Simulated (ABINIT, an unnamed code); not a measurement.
# Ge2Sb2Te5 (P-3m1): changed settings of a GW run in ABINIT, part 2 of 2

What do changed inputs do to GW on Ge2Sb2Te5 (P-3m1)?

ABINIT 10.8.3; PBE and many-body steps on it, plane waves. Known limits of the many-body steps: not at the basis limit; model gap, bands may invert with spin-orbit coupling; screening runs away on this mesh; no spin-orbit coupling; coarse k mesh.

So far. Step 2 (Screening, 3×3×1 mesh, 186 bands, screening to 114.3 eV): Local fields lower ε∞ by 9 %. The value itself is an artefact of the mesh, where one narrow direct gap carries too much weight. Step 3 (Base): The gap on the mesh goes from 0.28 eV to 0.26 eV, a correction of −0.02 eV.

### 5. More bands than the file holds

Level of this step: G0W0 on PBE, plane waves, norm-conserving pseudopotentials (ABINIT).

run.abi reads:

```
acell 3*1.0 Angstrom
rprim 
  4.294064424821 -0.000000000005 0.000000000000
  -2.147032212406 3.718768877384 0.000000000000
  0.000000000000 0.000000000000 17.101346000000
ntypat 3
znucl 32 51 52
natom 9
typat 1 1 2 2 3 3 3 3 3
xred 
  0.333333333333 0.666666666667 0.897105000000
  0.666666666667 0.333333333333 0.102895000000
  0.000000000000 0.000000000000 0.679932000000
  0.000000000000 0.000000000000 0.320068000000
  0.000000000000 0.000000000000 0.000000000000
  0.666666666667 0.333333333333 0.798458000000
  0.333333333333 0.666666666667 0.201542000000
  0.333333333333 0.666666666667 0.580108000000
  0.666666666667 0.333333333333 0.419892000000
pp_dirpath "pseudos"
pseudos "Ge.upf, Sb.upf, Te.upf"
ecut 56
ngkpt 3 3 1
nshiftk 1
shiftk 0 0 0
kptopt 1
chksymbreak 0
istwfk *1
occopt 1
irdwfk 1
optdriver 4
nband 909
gwcalctyp 0
ecutsigx 56
symsigma 1
nkptgw 1
kptgw 
  0.0000000000 0.0000000000 0.0000000000
bdgw 
  104 107
ecuteps 4.2
irdscr 1
ppmodel 1
indata_prefix "in"
outdata_prefix "out"
tmpdata_prefix "tmp"
gwmem 10
```

Launch:

```console
$ OMP_NUM_THREADS=1 mpirun -n 4 abinit run.abi > log
```

Output:

```text
.Version 10.8.3 of ABINIT. v10.8.2 released Aug 2026.

 Symmetries : space group P-3 m 1 (#164); Bravais hP (primitive hexag.)
================================================================================
 Values of the parameters that define the memory need of the present run
     intxc =       0    ionmov =       0      iscf =       7    lmnmax =       8
     lnmax =       8     mgfft =     225  mpssoang =       4    mqgrid =   10887
     natom =       9  nloc_mem =       1    nspden =       1   nspinor =       1
    nsppol =       1      nsym =      12    n1xccc =    2501    ntypat =       3
    occopt =       1   xclevel =       2
-    mband =         909        mffmem =           1         mkmem =           1
       mpw =       37003          nfft =      810000          nkpt =           3
================================================================================
  Rough estimation (10% accuracy) of disk space for files :
================================================================================

--------------------------------------------------------------------------------
------------- Echo of variables that govern the present computation ------------
--------------------------------------------------------------------------------
 -outvars: echo values of preprocessed input variables --------
            acell      1.8897261259E+00  1.8897261259E+00  1.8897261259E+00 Bohr

             bdgw         104     107
      chksymbreak           0
             ecut      5.60000000E+01 Hartree
          ecuteps      4.20000000E+00 Hartree
         ecutsigx      5.60000000E+01 Hartree
          ecutwfn      5.60000000E+01 Hartree
-          fftalg         312
            gwmem          10
           irdscr           1
           irdwfk           1

[...]
R(1)=  8.1146057  0.0000000  0.0000000  G(1)=  0.1232346  0.0711495  0.0000000
 R(2)= -4.0573029  7.0274547  0.0000000  G(2)=  0.0000000  0.1422990  0.0000000
 R(3)=  0.0000000  0.0000000 32.3168603  G(3)=  0.0000000  0.0000000  0.0309436
 Unit cell volume ucvol=  1.8428697E+03 bohr^3
 Angles (23,13,12)=  9.00000000E+01  9.00000000E+01  1.20000000E+02 degrees

--- Pseudopotential description ------------------------------------------------
- Ge Generated using ONCVPSP code by D. R. Hamann
- 32.00000  22.00000  171031                  znucl, zion, pspdat
12 -101130 2 -1 1560                          pspcod,pspxc,lmax,lloc,mmax
     nproj     2     2     2     0
  pspatm : epsatm=   22.66992952
         --- l  ekb(1:nproj) -->
[...]
pspatm: atomic psp has been read  and splines computed

- Sb Generated using ONCVPSP code by D. R. Hamann
- 51.00000  23.00000  171031                  znucl, zion, pspdat
12 -101130 2 -1 1434                          pspcod,pspxc,lmax,lloc,mmax
     nproj     2     2     2     0
  pspatm : epsatm=   28.08836290
         --- l  ekb(1:nproj) -->
[...]
pspatm: atomic psp has been read  and splines computed

- Te Generated using ONCVPSP code by D. R. Hamann
- 52.00000  24.00000  220131                  znucl, zion, pspdat
12 -101130 3 -1 1294                          pspcod,pspxc,lmax,lloc,mmax
     nproj     2     2     2     2
  pspatm : epsatm=   28.89495404
         --- l  ekb(1:nproj) -->
[...]
2   -3.247931   -0.911641
             3  -10.500497   -3.450012
 pspatm: atomic psp has been read  and splines computed

   5.16581846E+04                                ecore*ucvol(ha*bohr**3)
--------------------------------------------------------------------------------

--- !ERROR
message: |
    Number of bands stored WFK file is less than required.
    WFK mband: 333, self-energy nband: 909

--- !ERROR
message: |
    Number of bands stored WFK file is less than required.
    WFK mband: 333, self-energy nband: 909

--- from the log ---
Number of bands stored WFK file is less than required.
    WFK mband: 333, self-energy nband: 909
```

Hardware: 4 MPI ranks of Arm Neoverse V2, shared host.

The run stopped with an error.

The program's words: Number of bands stored WFK file is less than required. WFK mband: 333, self-energy nband: 909

The fault put into this input: more bands than the file holds.

### 6. Side by side

```csv
run,mesh,bands,screening cutoff (eV),DFT gap (eV),gap on the mesh (eV),direct (eV),ε∞ used
base,3×3×1,186,114.3,0.275,0.258,0.258,567.96
smaller part of the screening matrix,3×3×1,186,29.9,0.275,0.207,0.207,567.96
```

### 7. Outcome

| Quantity | Value |
| --- | --- |
| base | 0.258 eV |
| smaller part of the screening matrix | 0.207 eV |
| known limits | not at the basis limit; model gap, bands may invert with spin-orbit coupling; screening runs away on this mesh; no spin-orbit coupling; coarse k mesh |

Smaller part of the screening matrix: −0.051 eV against base (keys changed: ecuteps). Bands and cutoff are finite, so the gap is not at the basis limit. The miss can reach some tenths of an eV and take either sign; the mesh is an error of its own. In the G0W0 runs levels were corrected at 1 k point alone, so a gap called «on the mesh» is the least over those, and an edge elsewhere would be missed. The 3×3×1 mesh is coarse for this cell, which bears on the long-range parts of exchange and screening. With atoms this heavy and so narrow a gap, spin-orbit coupling can invert the bands. These scalar-relativistic gaps are then model values, not to be set against experiment, and a spin-orbit change taken from DFT can't simply be added. For the PBE start: On this mesh the RPA ε∞ passes 90, more than nearly any semiconductor shows; a coarse mesh does this where one point with a narrow direct gap carries much weight. The screening is then too strong, and the G0W0 gap should not be taken as the material's.

[Paths, hosts, dates, memory and timing lines, banners, echoed tables and standing remarks are left out of the program output.]

[Logs are printed without paths, hosts, clocks, repeated set-up lines and the standing remarks that a program may print on its own settings, such as how far it seeks lower states.]

[Runs of the session that timed out or met a known fault of the program may be left out.]

[Hosts, paths, dates, database ids (printed as entryN), source tags and the programs' standing remarks are cut or masked in the printed files.]

[G0W0 gaps are taken among the corrected bands and points alone; a level outside them can change the order at an edge.]

[Where the unnamed code stands beside ABINIT at settings called matched, ABINIT's density can come from a denser mesh and the files from another edition; pairs whose starting gaps differed by over 0.03 eV were left out, so agreement reads better than it is.]
